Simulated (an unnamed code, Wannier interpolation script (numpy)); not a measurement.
# ZrTi: Hall response under strain

How sensitive is the Hall response of ZrTi to the lattice?

Program: the unnamed code. Level of theory: PBE, plane waves, spinors with spin–orbit coupling; Wannier interpolation. Results are calculated unless marked as measured.

## Step 1: Starting point

It takes space group P4/mmm (No. 123, tetragonal). The conventional cell has a = 3.112 Å, b = 3.112 Å, c = 4.198 Å, α = 90.00°, β = 90.00°, γ = 90.00°. Zr has 8 Ti at 3.04 Å and 4 Zr at 3.11 Å nearest. Nearest to Ti lie 8 Zr at 3.04 Å and 4 Ti at 3.11 Å. Farther neighbours are not listed.

As a file:

```cif
data_structure
_symmetry_space_group_name_H-M 'P 1'
_symmetry_Int_Tables_number 1
_cell_length_a 3.1119
_cell_length_b 3.1119
_cell_length_c 4.1978
_cell_angle_alpha 90.000
_cell_angle_beta 90.000
_cell_angle_gamma 90.000
_cell_volume 40.65
loop_
_atom_site_label
_atom_site_type_symbol
_atom_site_fract_x
_atom_site_fract_y
_atom_site_fract_z
_atom_site_occupancy
Zr1 Zr 0.50000 0.50000 0.50000 1
Ti2 Ti 0.00000 0.00000 0.00000 1
```

The cell is taken from the Materials Project. The cell comes from a database of computed structures and need not be a phase that has been made.

## Step 2: SCF on spinors, the unnamed code

Without spin–orbit coupling the spin Hall conductivity of a non-magnetic crystal vanishes, so the run uses two-component states. It also sets the energy scale for the windows of the Wannier step. A path through the zone is solved too, as a test for the model.

input.yaml

```yaml
crystal:
  lattice:
    - [3.111935, 0.0, 0.0]
    - [0.0, 3.111935, 0.0]
    - [0.0, 0.0, 4.197765]
  atoms:
    - { symbol: Zr, position: [0.5, 0.5, 0.5] }
    - { symbol: Ti, position: [0.0, 0.0, 0.0] }
kpoints:
  mp_grid: { grid: [7, 7, 5] }
  band_path:
    path:
      - [0.0, 0.0, 0.0]
      - [0.0, 0.5, 0.0]
      - [0.5, 0.5, 0.0]
      - [0.0, 0.0, 0.0]
      - [0.0, 0.0, 0.5]
      - [0.0, 0.5, 0.5]
    npoints: 15
scf:
  occupations: { method: fermi_dirac, width: 0.05 }
  n_extra_bands: 30
  max_iter: 120
hamiltonian:
  xc: pbe
magnetization:
  noncollinear: true
  spin_orbit: true
output:
  write_bands: true
  eigenvalues: true
checkpoint:
  write: ck
```

Run with:

```console
dft run input.yaml --threads 2 --pin off --max-ram 5120MiB --backend cpu --events-out ev --progress --plain --runs-dir out
```

Numbers of over 12 decimals in the logs are rounded to 6 here.

Log:

```text
scf.n_extra_bands = 30 over 24 filled bands (N_el = 24.0): the run solves 54 bands
Engine: dft, aarch64-unknown-linux-gnu
Pseudopotentials: kind: paw_fr
Pseudopotential: Zr, paw_fr, valence charge 12, recommended cutoff 420 eV (normal), Zr.paw#standard-fr
Pseudopotential: Ti, paw_fr, valence charge 12, recommended cutoff 420 eV (normal), Ti.paw#standard-fr
Functional definition: PBE
[...]
k-point 0: bands = [... 20 lower, 11.5642, 11.5642, 14.3096, 14.3096, 14.3371, 14.3371, 14.7578, 14.7578, ... 26 higher]
  k-point 1: bands = [... 20 lower, 11.7889, 11.7889, 14.3372, 14.3372, 14.4967, 14.4967, 14.5304, 14.5304, ... 26 higher]
  k-point 2: bands = [... 20 lower, 12.4134, 12.4134, 13.4289, 13.4289, 14.7583, 14.7583, 14.9843, 14.9843, ... 26 higher]
  k-point 29: bands = [... 20 lower, 12.4995, 12.4995, 12.5792, 12.5792, 13.6028, 13.6028, 13.7796, 13.7796, ... 26 higher]
[key lines of the parts left out:]
SCF converged after 9 iterations
Magnetization: |M| = 0.0000 μB,  M = (+0.0000, +0.0000, +0.0000) μB
Free energy (F): -6684.267316 eV
Fermi energy:    13.600785 eV
```

The job ended after 15 s (2 threads of Arm Neoverse V2, shared host; peak memory 0.51 GiB; 29 s of CPU time).

This step gave:

| Quantity | Value |
| --- | --- |
| Fermi energy | 13.60 eV |

The run, held to time reversal, converged; its Fermi energy lies at 13.60 eV on this program's zero.

## Step 3: Wannier functions

The dense sums are done on a tight-binding model made from this coarse mesh. The frozen window covers the Fermi energy, where the model has to be best; the outer window reaches high to give the trial orbitals states to project on.

Trial orbitals: Zr 5s, Zr 5p, Zr 4d, Ti 4s, Ti 4p and Ti 3d (36 spinor functions). The windows are counted from the Fermi energy of the run before: outer to 33.4 eV above it, frozen to 3.0 eV.

input.yaml, the sections that differ from step 2:

```yaml
kpoints:
  mp_grid: { grid: [7, 7, 5] }
checkpoint:
  read: ck
output:
  wannier:
    kmesh: [5, 5, 3]
    projections:
      - { species: Zr, l: s, shell: 5 }
      - { species: Zr, l: p, shell: 5 }
      - { species: Zr, l: d, shell: 4 }
      - { species: Ti, l: s, shell: 4 }
      - { species: Ti, l: p, shell: 4 }
      - { species: Ti, l: d, shell: 3 }
    seedname: w
    disentanglement: { window: [7.7, 47.0], frozen_window: [7.7, 16.6] }
# crystal, scf, hamiltonian, magnetization: as in step 2
```

Log:

```text
Zr: the file doesn't list 5p, so it is added from the neutral free atom; the dataset's partial waves leave at most 3.6e-4 of an orbital's norm unspanned inside its sphere
Ti: the file doesn't list 4p, so it is added from the neutral free atom; the dataset's partial waves leave at most 2.0e-3 of an orbital's norm unspanned inside its sphere
[...]
Crystal: 2 atoms, lattice volume = 40.652 Å³
[...]
k-point 0: bands = [... 20 lower, 11.5642, 11.5642, 14.3097, 14.3097, 14.3371, 14.3371, 14.7578, 14.7578, ... 26 higher]
  k-point 1: bands = [... 20 lower, 11.7889, 11.7889, 14.3373, 14.3373, 14.4967, 14.4967, 14.5305, 14.5305, ... 26 higher]
  k-point 2: bands = [... 20 lower, 12.4134, 12.4134, 13.4290, 13.4290, 14.7583, 14.7583, 14.9844, 14.9844, ... 26 higher]
  k-point 29: bands = [... 20 lower, 12.4995, 12.4995, 12.5793, 12.5793, 13.6028, 13.6028, 13.7796, 13.7796, ... 26 higher]
[key lines of the parts left out:]
SCF converged after 3 iterations
Magnetization: |M| = 0.0000 μB,  M = (+0.0000, +0.0000, +0.0000) μB
Free energy (F): -6684.267316 eV
Fermi energy:    13.600811 eV
```

Elapsed: 35 s, on 2 threads; peak memory 0.83 GiB.

The run wrote the overlaps, projections and energies for the next step.

## Step 4: Berry-phase sums

Now the model is summed over the zone. Several meshes show the convergence; the finer ones use the symmetry of the state to skip equivalent points.

A script picks the subspace from the projections, lowers the spread by a short descent, and takes spin and orbital operators from the orthonormalised projections. Pairs of states closer than 0.02 eV are damped in the spin and orbital sums (the key broadening serves the optics alone). Meshes are rounded to multiples of the Wannier mesh, and the results are averaged over the point group, which imposes its zeros and equalities. The tops of the windows are set anew from the energies on the Wannier mesh. The key l_leaves_out drops the listed p shells from the orbital operator. 

berry.in

```
seed = w
model = projections
fermi_energy = 13.60078
temperature = 100
threads = 2
electrons = 8
meshes = 20 20 12  40 40 24  60 60 36
reduce_mesh = true
outer_window = 7.7 46.67
frozen_window = 7.7 16.60
subspace_iterations = 15
spread_steps = 150
start = atomic
l_leaves_out = 2 5  # p shells of the metals
broadening = 0.1
bands_file = bands.tsv
path = 0 0 0  0 0.5 0  0.5 0.5 0  0 0 0  0 0 0.5  0 0.5 0.5
check_window = 1.5
```

Run with:

```console
python berry.py berry.in
```

Log:

```text
Wannier interpolation of Berry-phase quantities

 bands 88, functions 36, k-points 75 (5 5 3), neighbours 6
 states in the outer window: 62 to 68; frozen: 12 to 18
 subspace: Omega_I = 37.0797 A^2 after 15 iterations; least singular value of the projections 6.12e-02; spread descent 150 steps; share on the trial orbitals 0.9884
 total spread 46.8518 A^2
   n      centre (A)                     spread (A^2)
   1    2.1767    2.1800    2.0991     1.6024
   2    0.9335    2.1796    2.0986     1.6036
   3    1.5570    1.5590    1.1704     1.4824
   4    1.5563    1.5551    3.0268     1.4822
   5    0.9344    2.1754    2.0991     1.5991
   6    2.1812    2.1785    2.0989     1.6017
[...]
sums are averaged over 32 operations of the point group (16 with time reversal)
 Fermi level of the model for 8 electrons at 100 K: 13.6163 eV (+16 meV from the typed one)

 bands on the path within 1.5 eV of the Fermi level: miss against the run's own, r.m.s. 27.5 meV, largest 146 meV (1180 levels)
 model ready after 26 s

 anomalous Hall conductivity at the Fermi level (S/cm)
   mesh            T = 0: yz          zx          xy    |  T: yz          zx          xy       seconds   points summed
   20   20   12          0.0         0.0         0.0  |         0.0         0.0         0.0      11.0      4800
   40   40   24          0.0         0.0         0.0  |         0.0         0.0         0.0      13.4      5625
   60   60   36          0.0         0.0         0.0  |         0.0         0.0         0.0      19.9     14700
 mesh 20 20 12: spin Hall z:xy x:yz y:zx     -28.0      88.5      79.0; orbital    3385.4    3449.3    3348.6; Nernst   0.000   0.000   0.000
 mesh 40 40 24: spin Hall z:xy x:yz y:zx     -47.3     111.5     102.1; orbital    3341.2    3446.1    3314.7; Nernst   0.000   0.000   0.000
 mesh 60 60 36: spin Hall z:xy x:yz y:zx     -36.5     160.5     151.4; orbital    3348.5    3474.8    3309.8; Nernst   0.000   0.000   0.000
 largest part removed by the averaging on the shifted mesh 20 20 12 (noise of model and mesh): ahc 4, shc 16, ohc 484

 at the Fermi level, T = 100 K: states below 7.999, density of states 3.637 /eV a cell
[...]
plasma energies xx yy zz (eV):    5.799    5.799    5.459
[...]
spin Hall conductivity ((hbar/e) S/cm); rows current, columns field
   x         0.0        0.0        0.0
             0.0        0.0      160.5
             0.0     -151.4        0.0
   y         0.0        0.0     -160.5
             0.0        0.0        0.0
           151.4        0.0        0.0
   z         0.0      -36.5        0.0
            36.5        0.0        0.0
             0.0        0.0        0.0
 orbital (atom-centred) Hall conductivity ((hbar/e) S/cm); rows current, columns field
   x         0.0        0.0        0.0
             0.0        0.0     3474.8
             0.0    -3309.8        0.0
   y         0.0        0.0    -3474.8
             0.0        0.0        0.0
          3309.8        0.0        0.0
   z         0.0     3348.5        0.0
         -3348.5        0.0        0.0
             0.0        0.0        0.0
[...]
done after 70 s
```

Wall time 71 s (2 threads); peak memory 0.48 GiB.

The model follows the run's bands within 1.5 eV of the Fermi energy to 27 meV r.m.s. and 146 meV at worst, inside the 50 and 400 meV that were set as limits.

On the meshes from coarse to fine the spin Hall component z:xy at 100 K reads -28, -47 and -36 (hbar/e) S/cm. The last step changes it by about 30 %, so the sum is not converged.

T = 100 K, mesh [60, 60, 36]. Table of spin Hall conductivity by shift of the Fermi energy, zero at the neutral filling; values in (hbar/e) S/cm:

```
shift of the Fermi energy (eV)   z:xy   x:yz   y:zx
                         -1.50   81.4  -95.1  -79.4
                         -1.40     98   10.5   39.9
                         -1.35    129   40.9    109
                         -1.25    635    238    300
                         -1.20    715    243    298
                         -1.10    121   64.1   99.9
                         -1.00   36.7   58.8   96.9
                         -0.95   41.4   73.5    104
                         -0.85   34.3   93.7    130
                         -0.75   32.2    123    150
                         -0.70   71.2    347    355
                         -0.60   30.8  -35.8    -22
                         -0.55   -2.7   -123   -107
                         -0.45   -179    122    147
                         -0.35  -53.5    170    190
                         -0.30     20    120    133
                         -0.20   46.8   89.4   91.8
                         -0.10   -8.7    122    113
                         -0.05  -28.6    125    116
                          0.00  -36.5    160    151
                          0.05  -37.6     79   64.4
                          0.10  -26.8   82.5     62
                          0.20    -16   76.6   31.2
                          0.30     65   61.4   -0.1
                          0.35   57.7   19.5    -30
                          0.45  -21.5  -56.7  -80.1
                          0.55   -166   -246   -274
                          0.60   -329   -229   -214
                          0.70   -306   -186   -190
                          0.75   -371   -145   -154
                          0.85   -424   -425   -459
                          0.95   -445   -268   -305
                          1.00   -560   -252   -286
                          1.10   -525   -309   -339
                          1.20   -520   -350   -340
                          1.25   -408   -429   -418
                          1.35    -27   -356   -374
                          1.40  -36.4   -314   -314
                          1.50   -164   -208   -213
```

## Step 5: SCF on spinors, the unnamed code

The cell is changed (axial strain +0.080, counted from the unstrained cell), and the chain is run anew.

The cell differs from the one that the last finished run ended in (a 3.112 → 2.994 Å, b 3.112 → 2.994 Å, c 4.198 → 4.534 Å).

input.yaml, the sections that differ from step 3:

```yaml
crystal:
  lattice:
    - [2.99446085, 0.0, 0.0]
    - [0.0, 2.99446085, 0.0]
    - [0.0, 0.0, 4.5335862]
  atoms:
    - { symbol: Zr, position: [0.5, 0.5, 0.5] }
    - { symbol: Ti, position: [0.0, 0.0, 0.0] }
kpoints:
  mp_grid: { grid: [7, 7, 5] }
  band_path:
    path:
      - [0.0, 0.0, 0.0]
      - [0.0, 0.5, 0.0]
      - [0.5, 0.5, 0.0]
      - [0.0, 0.0, 0.0]
      - [0.0, 0.0, 0.5]
      - [0.0, 0.5, 0.5]
    npoints: 15
output:
  write_bands: true
  eigenvalues: true
checkpoint:
  write: ck
# scf, hamiltonian, magnetization: as in step 3
```

Run with:

```console
dft run input.yaml --threads 2 --pin off --max-ram 5120MiB --backend cpu --events-out ev --progress --plain --runs-dir out
```

Log:

```text
[...]
Crystal: 2 atoms, lattice volume = 40.652 Å³
Basis set: ecut = 420 eV, 783 PW (Γ)
Bands: 54, of which v1, the nominal top of the filled ones, is band 24 counted from 1 (23 counted from 0)
Symmetry: 16 space group operations + 16 with time reversal
[...]
k-points: 30 of 245
Projection manifold: j_resolved (fully-relativistic pseudo-atomic orbitals)
[...]
k-point 0: bands = [... 20 lower, 11.6916, 11.6916, 14.0772, 14.0772, 14.6256, 14.6256, 14.6549, 14.6549, ... 26 higher]
  k-point 1: bands = [... 20 lower, 11.8604, 11.8604, 13.7939, 13.7939, 14.8059, 14.8059, 14.8394, 14.8394, ... 26 higher]
  k-point 2: bands = [... 20 lower, 12.3053, 12.3053, 13.1736, 13.1736, 14.2087, 14.2087, 14.8450, 14.8450, ... 26 higher]
  k-point 29: bands = [... 20 lower, 12.5041, 12.5041, 12.6791, 12.6791, 13.6716, 13.6716, 13.9114, 13.9114, ... 26 higher]
[key lines of the parts left out:]
SCF converged after 10 iterations
Magnetization: |M| = 0.0000 μB,  M = (+0.0000, +0.0000, +0.0000) μB
Free energy (F): -6684.224633 eV
Fermi energy:    13.602211 eV
```

It took 15 s on 2 threads; peak memory 0.51 GiB; 29 s of CPU time.

Read from the output:

```
Fermi energy : 13.60 eV
```

The run, held to time reversal, converged; its Fermi energy lies at 13.60 eV on this program's zero.

## Step 6: Overlaps and projections

The Wannier step is made anew for this run.

Trial orbitals: Zr 5s, Zr 5p, Zr 4d, Ti 4s, Ti 4p and Ti 3d (36 spinor functions). The windows are counted from the Fermi energy of the run before: outer to 33.4 eV above it, frozen to 3.0 eV.

input.yaml, the sections that differ from step 5:

```yaml
kpoints:
  mp_grid: { grid: [7, 7, 5] }
checkpoint:
  read: ck
output:
  wannier:
    kmesh: [5, 5, 3]
    projections:
      - { species: Zr, l: s, shell: 5 }
      - { species: Zr, l: p, shell: 5 }
      - { species: Zr, l: d, shell: 4 }
      - { species: Ti, l: s, shell: 4 }
      - { species: Ti, l: p, shell: 4 }
      - { species: Ti, l: d, shell: 3 }
    seedname: w
    disentanglement: { window: [7.71, 47.01], frozen_window: [7.71, 16.6] }
# crystal, scf, hamiltonian, magnetization: as in step 5
```

Log:

```text
[...]
Crystal: 2 atoms, lattice volume = 40.652 Å³
Basis set: ecut = 420 eV, 783 PW (Γ)
Bands: 54, of which v1, the nominal top of the filled ones, is band 24 counted from 1 (23 counted from 0)
Symmetry: 16 space group operations + 16 with time reversal
[...]
k-points: 30 of 245
Projection manifold: j_resolved (fully-relativistic pseudo-atomic orbitals)
[...]
k-point 0: bands = [... 20 lower, 11.6916, 11.6916, 14.0771, 14.0771, 14.6255, 14.6255, 14.6549, 14.6549, ... 26 higher]
  k-point 1: bands = [... 20 lower, 11.8604, 11.8604, 13.7938, 13.7938, 14.8059, 14.8059, 14.8393, 14.8393, ... 26 higher]
  k-point 2: bands = [... 20 lower, 12.3053, 12.3053, 13.1736, 13.1736, 14.2086, 14.2086, 14.8450, 14.8450, ... 26 higher]
  k-point 29: bands = [... 20 lower, 12.5041, 12.5041, 12.6791, 12.6791, 13.6716, 13.6716, 13.9114, 13.9114, ... 26 higher]
[key lines of the parts left out:]
SCF converged after 3 iterations
Magnetization: |M| = 0.0000 μB,  M = (+0.0000, +0.0000, +0.0000) μB
Free energy (F): -6684.224633 eV
Fermi energy:    13.602196 eV
```

The job ended after 38 s (2 threads; peak memory 0.83 GiB; 70 s of CPU time).

The run wrote the overlaps, projections and energies for the next step.

## Step 7: Berry-phase sums

The script again builds its own model from the overlaps and sums it.

berry.in

```
seed = w
model = projections
fermi_energy = 13.60221
temperature = 100
threads = 2
electrons = 8
meshes = 20 20 12  40 40 24  60 60 36
reduce_mesh = true
outer_window = 7.71 46.06
frozen_window = 7.71 16.60
subspace_iterations = 15
spread_steps = 150
start = atomic
l_leaves_out = 2 5  # p shells of the metals
broadening = 0.05
bands_file = bands.tsv
path = 0 0 0  0 0.5 0  0.5 0.5 0  0 0 0  0 0 0.5  0 0.5 0.5
check_window = 1.5
```

Run with:

```console
python berry.py berry.in
```

Log:

```text
Wannier interpolation of Berry-phase quantities

 bands 90, functions 36, k-points 75 (5 5 3), neighbours 6
 states in the outer window: 58 to 70; frozen: 12 to 18
 subspace: Omega_I = 37.5235 A^2 after 15 iterations; least singular value of the projections 5.76e-02; spread descent 150 steps; share on the trial orbitals 0.9890
 total spread 48.3460 A^2
   n      centre (A)                     spread (A^2)
   1    2.1183    2.1181    2.2811     1.6619
   2    0.8767    2.1170    2.2560     1.6621
   3    1.5137    1.5008    1.3797     1.6027
   4    1.4880    1.5034    3.1533     1.6036
   5    0.8756    2.1171    2.2584     1.6614
   6    2.1193    2.1188    2.2689     1.6604
[...]
sums are averaged over 32 operations of the point group (16 with time reversal)
 Fermi level of the model for 8 electrons at 100 K: 13.5981 eV (-4 meV from the typed one)

 bands on the path within 1.5 eV of the Fermi level: miss against the run's own, r.m.s. 29.2 meV, largest 158 meV (1118 levels)
 model ready after 30 s

 anomalous Hall conductivity at the Fermi level (S/cm)
   mesh            T = 0: yz          zx          xy    |  T: yz          zx          xy       seconds   points summed
   20   20   12          0.0         0.0         0.0  |         0.0         0.0         0.0      10.2      4800
   40   40   24          0.0         0.0         0.0  |         0.0         0.0         0.0       8.3      5625
   60   60   36          0.0         0.0         0.0  |         0.0         0.0         0.0      19.9     14700
 mesh 20 20 12: spin Hall z:xy x:yz y:zx      72.9      48.5      51.9; orbital    3639.0    3263.5    3604.9; Nernst   0.000   0.000   0.000
 mesh 40 40 24: spin Hall z:xy x:yz y:zx     113.2      63.2      62.7; orbital    3436.7    3225.9    3701.3; Nernst   0.000   0.000   0.000
 mesh 60 60 36: spin Hall z:xy x:yz y:zx      88.5     108.5     117.5; orbital    3434.2    3234.2    3656.7; Nernst   0.000   0.000   0.000
 largest part removed by the averaging on the shifted mesh 20 20 12 (noise of model and mesh): ahc 9, shc 49, ohc 481

 at the Fermi level, T = 100 K: states below 7.993, density of states 3.709 /eV a cell
[...]
plasma energies xx yy zz (eV):    5.572    5.572    5.904
[...]
spin Hall conductivity ((hbar/e) S/cm); rows current, columns field
   x         0.0        0.0        0.0
             0.0        0.0      108.5
             0.0     -117.5        0.0
   y         0.0        0.0     -108.5
             0.0        0.0        0.0
           117.5        0.0        0.0
   z         0.0       88.5        0.0
           -88.5        0.0        0.0
             0.0        0.0        0.0
 orbital (atom-centred) Hall conductivity ((hbar/e) S/cm); rows current, columns field
   x         0.0        0.0        0.0
             0.0        0.0     3234.2
             0.0    -3656.7        0.0
   y         0.0        0.0    -3234.2
             0.0        0.0        0.0
          3656.7        0.0        0.0
   z         0.0     3434.2        0.0
         -3434.2        0.0        0.0
             0.0        0.0        0.0
[...]
done after 68 s
```

Elapsed: 69 s, on 2 threads; peak memory 0.46 GiB.

The model follows the run's bands within 1.5 eV of the Fermi energy to 29 meV r.m.s. and 158 meV at worst, inside the 50 and 400 meV that were set as limits.

On the meshes from coarse to fine the spin Hall component z:xy at 100 K reads 73, 113 and 88 (hbar/e) S/cm. The last step changes it by about 28 %, so the sum is not converged.

(Continued in part 2 of 2.)

[Logs and program files are shortened in this print: banners, set-up blocks, solver, clock and traceback lines can be left out without a mark of their own.]

[Logs are printed without paths, hosts, clocks, repeated set-up lines and the standing remarks that a program may print on its own settings, such as how far it seeks lower states.]

[Hosts, paths, dates, database ids (printed as entryN), source tags and the programs' standing remarks are cut or masked in the printed files.]

[Where a cell is said to come from a database of computed structures, the database is the Materials Project.]

[Lattice constants of own cells that a recipe calls measured were typed without a cited source.]
